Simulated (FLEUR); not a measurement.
# SrMn2P2: which magnetic order is lowest, part 2 of 2

A self-consistent run ends on one state, which hangs on the start. Several orders of SrMn2P2 are started in FLEUR and their energies compared.

FLEUR MaX-R8.1; PBEsol; all-electron FLAPW, Dirac cores, scalar-relativistic bands.

So far. Step 2 (Order 1, typed as ferro ++): After 29 cycles the largest moment stands at 2.10 μB.

## Step 3: Start 2: antiferro +-

Another pattern of signs weighs the neighbour shells otherwise.

Input file inp.xml:

```
<?xml version="1.0" encoding="UTF-8" standalone="no"?>
<fleurInput fleurInputVersion="0.39">
   <comment>
      SrMn2P2
   </comment>
   <calculationSetup>
      <cutoffs Kmax="4.4" Gmax="13.2" GmaxXC="13.2" numbands="0"/>
      <scfLoop itmax="90" minDistance="0.00002" maxIterBroyd="15" imix="Anderson" alpha="0.05" precondParam="0.0" spinf="2.0" sdNocoIR="T"/>
      <coreElectrons ctail="T" frcor="F" kcrel="0" coretail_lmax="0"/>
      <xcFunctional name="PBEs" relativisticCorrections="F"/>
      <magnetism jspins="2"/>
      <soc l_soc="F" theta="0.0" phi="0.0" spav="F"/>
      <expertModes spex="0" secvar="F"/>
      <geometryOptimization l_f="F" forcealpha="1.0" forcemix="BFGS" epsdisp="0.00001" epsforce="0.00001"/>
      <ldaU l_linMix="F" mixParam="0.05" spinf="1.0"/>
   </calculationSetup>
   <cell>
      <bzIntegration valenceElectrons="50.0" mode="hist" fermiSmearingEnergy="0.00110248">
         <kPointListSelection listName="default-1"/>
         <xi:include xmlns:xi="http://www.w3.org/2001/XInclude" href="kpts.xml"> </xi:include>
      </bzIntegration>
      <xi:include xmlns:xi="http://www.w3.org/2001/XInclude" href="sym.xml"> </xi:include>
      <bulkLattice scale="1.0">
         <bravaisMatrix>
            <row-1>    7.2787079598246507     0.0000000000000000     0.0000000000000000</row-1>
            <row-2>   -3.6393539799028765     6.3035459999352748     0.0000000000000000</row-2>
            <row-3>    0.0000000000000000     0.0000000000000000    13.4657102631900738</row-3>
         </bravaisMatrix>
      </bulkLattice>
   </cell>
   <atomSpecies>
      <species name="Strontium (Sr)" element="Sr" atomicNumber="38">
         <mtSphere radius="2.8" gridPoints="925" logIncrement="0.014"/>
         <atomicCutoffs lmax="10" lnonsphr="8"/>
         <electronConfig flipSpins="F">
            <coreConfig>(1s1/2) (2s1/2) (2p1/2) (2p3/2) (3s1/2) (3p1/2) (3p3/2) (3d3/2) (3d5/2)</coreConfig>
            <valenceConfig>(4s1/2) (4p1/2) (4p3/2) (5s1/2)</valenceConfig>
         </electronConfig>
         <energyParameters s="5" p="5" d="4" f="4"/>
         <lo type="SCLO" l="0" n="4" eDeriv="0"/>
         <lo type="SCLO" l="1" n="4" eDeriv="0"/>
      </species>
      <species name="Manganese 3.500" element="Mn" atomicNumber="25">
         <mtSphere radius="2.53" gridPoints="837" logIncrement="0.015"/>
         <atomicCutoffs lmax="10" lnonsphr="8"/>
         <electronConfig flipSpins="F">
            <coreConfig>(1s1/2) (2s1/2) (2p1/2) (2p3/2)</coreConfig>
            <valenceConfig>(3s1/2) (3p1/2) (3p3/2) (4s1/2) (3d3/2) (3d5/2)</valenceConfig>
            <stateOccupation state="(3d3/2)" spinUp="1.25" spinDown="0.75"/>
            <stateOccupation state="(3d5/2)" spinUp="3.0" spinDown="0.0"/>
         </electronConfig>
         <energyParameters s="4" p="4" d="3" f="4"/>
         <lo type="SCLO" l="0" n="3" eDeriv="0"/>
         <lo type="SCLO" l="1" n="3" eDeriv="0"/>
      </species>
      <species name="Manganese -3.500" element="Mn" atomicNumber="25">
         <mtSphere radius="2.53" gridPoints="837" logIncrement="0.015"/>
         <atomicCutoffs lmax="10" lnonsphr="8"/>
         <electronConfig flipSpins="F">
            <coreConfig>(1s1/2) (2s1/2) (2p1/2) (2p3/2)</coreConfig>
            <valenceConfig>(3s1/2) (3p1/2) (3p3/2) (4s1/2) (3d3/2) (3d5/2)</valenceConfig>
            <stateOccupation state="(3d3/2)" spinUp="0.75" spinDown="1.25"/>
            <stateOccupation state="(3d5/2)" spinUp="0.0" spinDown="3.0"/>
         </electronConfig>
         <energyParameters s="4" p="4" d="3" f="4"/>
         <lo type="SCLO" l="0" n="3" eDeriv="0"/>
         <lo type="SCLO" l="1" n="3" eDeriv="0"/>
      </species>
      <species name="Phosphorous (P)" element="P" atomicNumber="15">
         <mtSphere radius="1.65" gridPoints="547" logIncrement="0.021"/>
         <atomicCutoffs lmax="6" lnonsphr="4"/>
         <electronConfig flipSpins="F">
            <coreConfig>(1s1/2) (2s1/2) (2p1/2) (2p3/2)</coreConfig>
            <valenceConfig>(3s1/2) (3p1/2) (3p3/2)</valenceConfig>
            <stateOccupation state="(3p1/2)" spinUp="0.500000" spinDown="0.500000"/>
            <stateOccupation state="(3p3/2)" spinUp="1.000000" spinDown="1.000000"/>
         </electronConfig>
         <energyParameters s="3" p="3" d="3" f="4"/>
      </species>
   </atomSpecies>
   <atomGroups>
      <atomGroup species="Strontium (Sr)">
         <relPos label="                   1">.0000000000 .0000000000 .0000000000</relPos>
         <force calculate="T" relaxXYZ="TTT"/>
      </atomGroup>
      <atomGroup species="Manganese 3.500">
         <relPos label="                   2">-1.000/3.000 1.000/3.000 .3877740000</relPos>
         <force calculate="T" relaxXYZ="TTT"/>
      </atomGroup>
      <atomGroup species="Manganese -3.500">
         <relPos label="                   3">1.000/3.000 -1.000/3.000 -.3877740000</relPos>
         <force calculate="T" relaxXYZ="TTT"/>
      </atomGroup>
      <atomGroup species="Phosphorous (P)">
         <relPos label="                   4">-1.000/3.000 1.000/3.000 -.2940590000</relPos>
         <force calculate="T" relaxXYZ="TTT"/>
      </atomGroup>
      <atomGroup species="Phosphorous (P)">
         <relPos label="                   5">1.000/3.000 -1.000/3.000 .2940590000</relPos>
         <force calculate="T" relaxXYZ="TTT"/>
      </atomGroup>
   </atomGroups>
   <output dos="F" band="F" slice="F">
      <bandDOS minEnergy="-.5*Htr" maxEnergy="0.5*Htr" sigma="0.015" storeEVData="T"/>
      <plotting iplot="0" polar="F">
         <plot TwoD="T" vec1="  1.0  0.0  0.0" vec2="  0.0  1.0  0.0" vec3="  0.0  0.0  1.0" zero="  0.0  0.0  0.0" file="plot"/>
      </plotting>
      <moessbauerParams electricFieldGradient="F" isomerShift="F" coreHyperfine="F" valenceHyperfine="F"/>
   </output>
</fleurInput>
```

Input file crystal.txt:

```
SrMn2P2
&input film=F cartesian=F /
3.85172637721  0.00000000000  0.00000000000
-1.92586318860  3.33569289109  0.00000000000
0.00000000000  0.00000000000  7.12574700000
1.8897261246
1.0 1.0 1.0

5
38 0.00000000000  0.00000000000  0.00000000000
25 0.66666666667  0.33333333333  0.38777400000 : 3.500
25 0.33333333333  0.66666666667  0.61222600000 : -3.500
15 0.66666666667  0.33333333333  0.70594100000
15 0.33333333333  0.66666666667  0.29405900000

&kpt div1=8 div2=8 div3=4 gamma=T /
```

Launch:

```sh
$ OMP_NUM_THREADS=1 inpgen -f crystal.txt > inpgen.log  # inp.xml is then edited as shown
$ OMP_NUM_THREADS=1 mpirun -n 4 fleur_MPI > fleur.log
```

Output:

```text
[banner, memory and clock lines left out]
Welcome to FLEUR        (www.flapw.de)
      MaX-Release 8.1          (www.max-centre.eu)

 ========== k-point set info ==========
 Selected k-point list: default-1
 k-point list type: mesh
 0 x 0 x 0
 Number of k points: 36

 ------------Calculation Setup---------------------------
 Number of PE/node        :            4
 Number of OMP-threads    :            1
 k-points in parallel     :            4
 pe's per k-point         :            1
 No of k-point loops      :            9
 Eigenvalue solver        :       lapack
 Number of basis functions:          930
 Approximate size of matrices (H+S) per k-point:         0.026 GB
 Iteration:     1   Distance:       9.97088693 me/bohr^3
 Iteration:     2   Distance:       8.74945901 me/bohr^3
 Iteration:     3   Distance:       7.69449574 me/bohr^3
 Iteration:     4   Distance:       4.62469996 me/bohr^3
 Iteration:     5   Distance:       4.16722504 me/bohr^3
 Iteration:     6   Distance:       3.41499369 me/bohr^3
 Iteration:     7   Distance:       2.05465690 me/bohr^3
 Iteration:     8   Distance:       2.48933145 me/bohr^3
 Iteration:     9   Distance:       1.55982460 me/bohr^3
 Iteration:    10   Distance:       0.98779302 me/bohr^3
 Iteration:    11   Distance:       0.62908723 me/bohr^3
 Iteration:    12   Distance:       0.56503491 me/bohr^3
 Iteration:    13   Distance:       0.22635131 me/bohr^3
 Iteration:    14   Distance:       0.28303722 me/bohr^3
 Iteration:    15   Distance:       0.17707677 me/bohr^3
 Iteration:    16   Distance:       0.17282682 me/bohr^3
 Iteration:    17   Distance:       0.15128340 me/bohr^3
 Iteration:    18   Distance:       0.05223625 me/bohr^3
 Iteration:    19   Distance:       0.03366175 me/bohr^3
 Iteration:    20   Distance:       0.03901577 me/bohr^3
 Iteration:    21   Distance:       0.01764414 me/bohr^3
 Iteration:    22   Distance:       0.01976486 me/bohr^3
 Iteration:    23   Distance:       0.00474051 me/bohr^3
 Iteration:    24   Distance:       0.00837050 me/bohr^3
 Iteration:    25   Distance:       0.00366764 me/bohr^3
 Iteration:    26   Distance:       0.00060655 me/bohr^3
 Iteration:    27   Distance:       0.00151951 me/bohr^3
 Iteration:    28   Distance:       0.00032141 me/bohr^3
 Iteration:    29   Distance:       0.00001585 me/bohr^3

 ********************************************************************
 Run finished successfully
 Stop message:
   all done
 ********************************************************************

--- out.xml (last complete iteration) ---
<iteration numberForCurrentRun="   29" overallNumber="   29">
         [... left out ...]
         <bandgap value="0.0000001831" units="eV"/>
         <sumValenceSingleParticleEnergies value="-27.4046046416" units="Htr"/>
         <FermiEnergy value="0.3059339323" units="Htr"/>
         <valenceDensity>
            <mtCharges spin="1">
               <mtCharge atomType="1" total="4.1788865" s="1.0424333" p="2.9398480" d="0.1829029" f="0.0114933"/>
               <mtCharge atomType="2" total="8.6006162" s="1.2439228" p="3.3116673" d="4.0132394" f="0.0240468"/>
               <mtCharge atomType="3" total="5.8817558" s="1.2036177" p="3.2552546" d="1.3876665" f="0.0262291"/>
               <mtCharge atomType="4" total="0.8744457" s="0.3561891" p="0.5014476" d="0.0159115" f="0.0007840"/>
               <mtCharge atomType="5" total="0.8566746" s="0.3545905" p="0.4786331" d="0.0219960" f="0.0012925"/>
            </mtCharges>
            <mtCharges spin="2">
               <mtCharge atomType="1" total="4.1788865" s="1.0424333" p="2.9398480" d="0.1829029" f="0.0114933"/>
               <mtCharge atomType="2" total="5.8817554" s="1.2036177" p="3.2552546" d="1.3876661" f="0.0262291"/>
               <mtCharge atomType="3" total="8.6006164" s="1.2439229" p="3.3116673" d="4.0132395" f="0.0240468"/>
               <mtCharge atomType="4" total="0.8566746" s="0.3545905" p="0.4786331" d="0.0219960" f="0.0012925"/>
               <mtCharge atomType="5" total="0.8744457" s="0.3561891" p="0.5014476" d="0.0159115" f="0.0007840"/>
            </mtCharges>
            <spinDependentCharge spin="1" total="25.0000001" interstitial="4.6076213" mtSpheres="20.3923789"/>
            <spinDependentCharge spin="2" total="24.9999999" interstitial="4.6076212" mtSpheres="20.3923786"/>
            <totalCharge value="50.0000000000"/>
         </valenceDensity>
         [... left out ...]
         <magneticMomentsInMTSpheres units="muBohr">
            <globalMagMoment atomType="1" vec="0.00000   0.00000   0.00000"/>
            <localMagMoment atomType="1" vec="0.00000   0.00000   0.00000"/>
            <globalMagMoment atomType="2" vec="0.00000   0.00000   2.71886"/>
            <localMagMoment atomType="2" vec="0.00000   0.00000   2.71886"/>
            <globalMagMoment atomType="3" vec="0.00000   0.00000  -2.71886"/>
            <localMagMoment atomType="3" vec="0.00000   0.00000  -2.71886"/>
            <globalMagMoment atomType="4" vec="0.00000   0.00000   0.01777"/>
            <localMagMoment atomType="4" vec="0.00000   0.00000   0.01777"/>
            <globalMagMoment atomType="5" vec="0.00000   0.00000  -0.01777"/>
            <localMagMoment atomType="5" vec="0.00000   0.00000  -0.01777"/>
         </magneticMomentsInMTSpheres>
         [... left out ...]
         <totalEnergy value="    -6176.2158168053" units="Htr">
            <sumOfEigenvalues value="    -3586.8257103505">
               <coreElectrons value="-3559.4211057089"/>
               <valenceElectrons value="-27.4046046416"/>
            </sumOfEigenvalues>
            <densityCoulombPotentialIntegral value="-9560.5069778077"/>
            <densityEffectivePotentialIntegral value="-9889.4155255061"/>
            <chargeDenXCDenIntegral value="-251.0560440960"/>
            <FockExchangeEnergyValence value="0.0000000000"/>
            <FockExchangeEnergyCore value="0.0000000000"/>
         [... left out ...]
            <tkbTimesEntropy value="0.0005358956"/>
            <freeEnergy value="-6176.2163527009"/>
            <extrapolationTo0K value="-6176.2160847531"/>
         </totalEnergy>
         <densityConvergence units="me/bohr^3">
            <chargeDensity spin="1" distance="0.0000107320"/>
            <chargeDensity spin="2" distance="0.0000113405"/>
            <overallChargeDensity distance="0.0000158491"/>
            <spinDensity distance="0.0000153745"/>
         </densityConvergence>
      </iteration>
```

Elapsed: 5.2 min, on 4 MPI ranks of Intel Xeon Platinum 8488C (Sapphire Rapids), shared host; peak memory 0.62 GiB; 21 min of CPU time.

Spin moment in the muffin-tin sphere by atom:

| atom | spin moment in the muffin-tin sphere (μB) |
| --- | --- |
| Sr1 | 0.00 |
| Mn2 | 2.72 |
| Mn3 | -2.72 |
| P4 | 0.02 |
| P5 | -0.02 |

Numbers from this step:

```yaml
free_energy: -168063.4087 eV
program_s_band_gap_on_this_mesh_in_a_metal_only_a_level_spacing: 1.83e-7 eV
magnetization: 0 μB
final_state: antiferromagnetic
```

It lies 42.1 meV a seeded atom under the first start, and its largest moment is 2.72 μB against 2.10 μB.

## Step 4: Start 3: no spin polarisation

A spinless run gives the zero against which the gain from the moments is read.

Changes to inp.xml since step 3:

```diff
@@ -10,3 +10,3 @@
       <xcFunctional name="PBEs" relativisticCorrections="F"/>
-      <magnetism jspins="2"/>
+      <magnetism jspins="1"/>
       <soc l_soc="F" theta="0.0" phi="0.0" spav="F"/>
@@ -42,3 +42,3 @@
       </species>
-      <species name="Manganese 3.500" element="Mn" atomicNumber="25">
+      <species name="Manganese (Mn)" element="Mn" atomicNumber="25">
          <mtSphere radius="2.53" gridPoints="837" logIncrement="0.015"/>
@@ -48,17 +48,4 @@
             <valenceConfig>(3s1/2) (3p1/2) (3p3/2) (4s1/2) (3d3/2) (3d5/2)</valenceConfig>
-            <stateOccupation state="(3d3/2)" spinUp="1.25" spinDown="0.75"/>
-            <stateOccupation state="(3d5/2)" spinUp="3.0" spinDown="0.0"/>
-         </electronConfig>
-         <energyParameters s="4" p="4" d="3" f="4"/>
-         <lo type="SCLO" l="0" n="3" eDeriv="0"/>
-         <lo type="SCLO" l="1" n="3" eDeriv="0"/>
-      </species>
-      <species name="Manganese -3.500" element="Mn" atomicNumber="25">
-         <mtSphere radius="2.53" gridPoints="837" logIncrement="0.015"/>
-         <atomicCutoffs lmax="10" lnonsphr="8"/>
-         <electronConfig flipSpins="F">
-            <coreConfig>(1s1/2) (2s1/2) (2p1/2) (2p3/2)</coreConfig>
-            <valenceConfig>(3s1/2) (3p1/2) (3p3/2) (4s1/2) (3d3/2) (3d5/2)</valenceConfig>
-            <stateOccupation state="(3d3/2)" spinUp="0.75" spinDown="1.25"/>
-            <stateOccupation state="(3d5/2)" spinUp="0.0" spinDown="3.0"/>
+            <stateOccupation state="(3d3/2)" spinUp="1.000000" spinDown="1.000000"/>
+            <stateOccupation state="(3d5/2)" spinUp="1.500000" spinDown="1.500000"/>
          </electronConfig>
@@ -85,7 +72,4 @@
       </atomGroup>
-      <atomGroup species="Manganese 3.500">
+      <atomGroup species="Manganese (Mn)">
          <relPos label="                   2">-1.000/3.000 1.000/3.000 .3877740000</relPos>
-         <force calculate="T" relaxXYZ="TTT"/>
-      </atomGroup>
-      <atomGroup species="Manganese -3.500">
          <relPos label="                   3">1.000/3.000 -1.000/3.000 -.3877740000</relPos>
@@ -95,5 +79,2 @@
          <relPos label="                   4">-1.000/3.000 1.000/3.000 -.2940590000</relPos>
-         <force calculate="T" relaxXYZ="TTT"/>
-      </atomGroup>
-      <atomGroup species="Phosphorous (P)">
          <relPos label="                   5">1.000/3.000 -1.000/3.000 .2940590000</relPos>
```

Changes to crystal.txt since step 3:

```diff
@@ -10,4 +10,4 @@
 38 0.00000000000  0.00000000000  0.00000000000
-25 0.66666666667  0.33333333333  0.38777400000 : 3.500
-25 0.33333333333  0.66666666667  0.61222600000 : -3.500
+25 0.66666666667  0.33333333333  0.38777400000
+25 0.33333333333  0.66666666667  0.61222600000
 15 0.66666666667  0.33333333333  0.70594100000
```

Output:

```text
[banner, memory and clock lines left out]
Welcome to FLEUR        (www.flapw.de)
      MaX-Release 8.1          (www.max-centre.eu)

 ========== k-point set info ==========
 Selected k-point list: default-1
 k-point list type: mesh
 0 x 0 x 0
 Number of k points: 36

 [... set-up left out ...]
 Iteration:     1   Distance:      13.01253817 me/bohr^3
 Iteration:     2   Distance:       9.75130678 me/bohr^3
 Iteration:     3   Distance:       8.85294515 me/bohr^3
 Iteration:     4   Distance:       5.04449528 me/bohr^3
 Iteration:     5   Distance:       4.08536554 me/bohr^3
[...]
<FermiEnergy value="0.2961118079" units="Htr"/>
         [... left out ...]
         <totalEnergy value="    -6176.1960506556" units="Htr">
            <sumOfEigenvalues value="    -3587.3218683843">
               <coreElectrons value="-3559.9658272447"/>
               <valenceElectrons value="-27.3560411396"/>
            </sumOfEigenvalues>
         [... left out ...]
            <freeEnergy value="-6176.1970739348"/>
            <extrapolationTo0K value="-6176.1965622952"/>
         </totalEnergy>
         <densityConvergence units="me/bohr^3">
            <chargeDensity spin="1" distance="0.0000066977"/>
         </densityConvergence>
      </iteration>
```

It took 63 s on 4 MPI ranks; peak memory 0.4 GiB.

Numbers from this step:

```
free energy                                                       : -168062.8841 eV
program's band gap on this mesh (in a metal only a level spacing) : 0.006201 eV
final state                                                       : non-magnetic (no spin polarisation)
```

It lies 220 meV a seeded atom over the first start.

## Step 5: Energies of the orders

Free energies are divided by the number of seeded atoms.

Orders:

| start | final state | typed order kept | energy over the lowest (meV a seeded atom) | largest sphere moment (μB) | net moment (μB a primitive cell) | mesh matched | CPU time (s) |
| --- | --- | --- | --- | --- | --- | --- | --- |
| ferro ++ | ferromagnetic, with opposed induced moments | yes | 42.08 | 2.104 | 4.079 | yes | 613.5 |
| antiferro +- | antiferromagnetic | yes | 0 | 2.719 | 0 | yes | 1236 |
| no spin polarisation | non-magnetic | - | 262.3 | 0 | 0 | yes | 251.4 |

## Step 6: Outcome

```json
{"lowest state found": "antiferromagnetic (typed antiferro +-)", "largest site spin moment": "2.72 μB", "next finished state": "ferromagnetic, with opposed induced moments, 42.1 meV a seeded atom higher", "energy gained by spin polarisation": "262 meV a seeded atom"}
```

**Reading.** The lowest state found is antiferromagnetic, reached from the start antiferro +-, with moments up to 2.72 μB. The next finished state costs 42 meV a seeded atom. This is the lowest of 3 finished starts, no proof of the ground state.

[Logs and program files are shortened in this print: banners, set-up blocks, solver, clock and traceback lines can be left out without a mark of their own.]

[Logs are printed without paths, hosts, clocks, repeated set-up lines and the standing remarks that a program may print on its own settings, such as how far it seeks lower states.]

[Hosts, paths, dates, database ids (printed as entryN), source tags and the programs' standing remarks are cut or masked in the printed files.]

[Where a cell is said to come from a database of computed structures, the database is the Materials Project.]
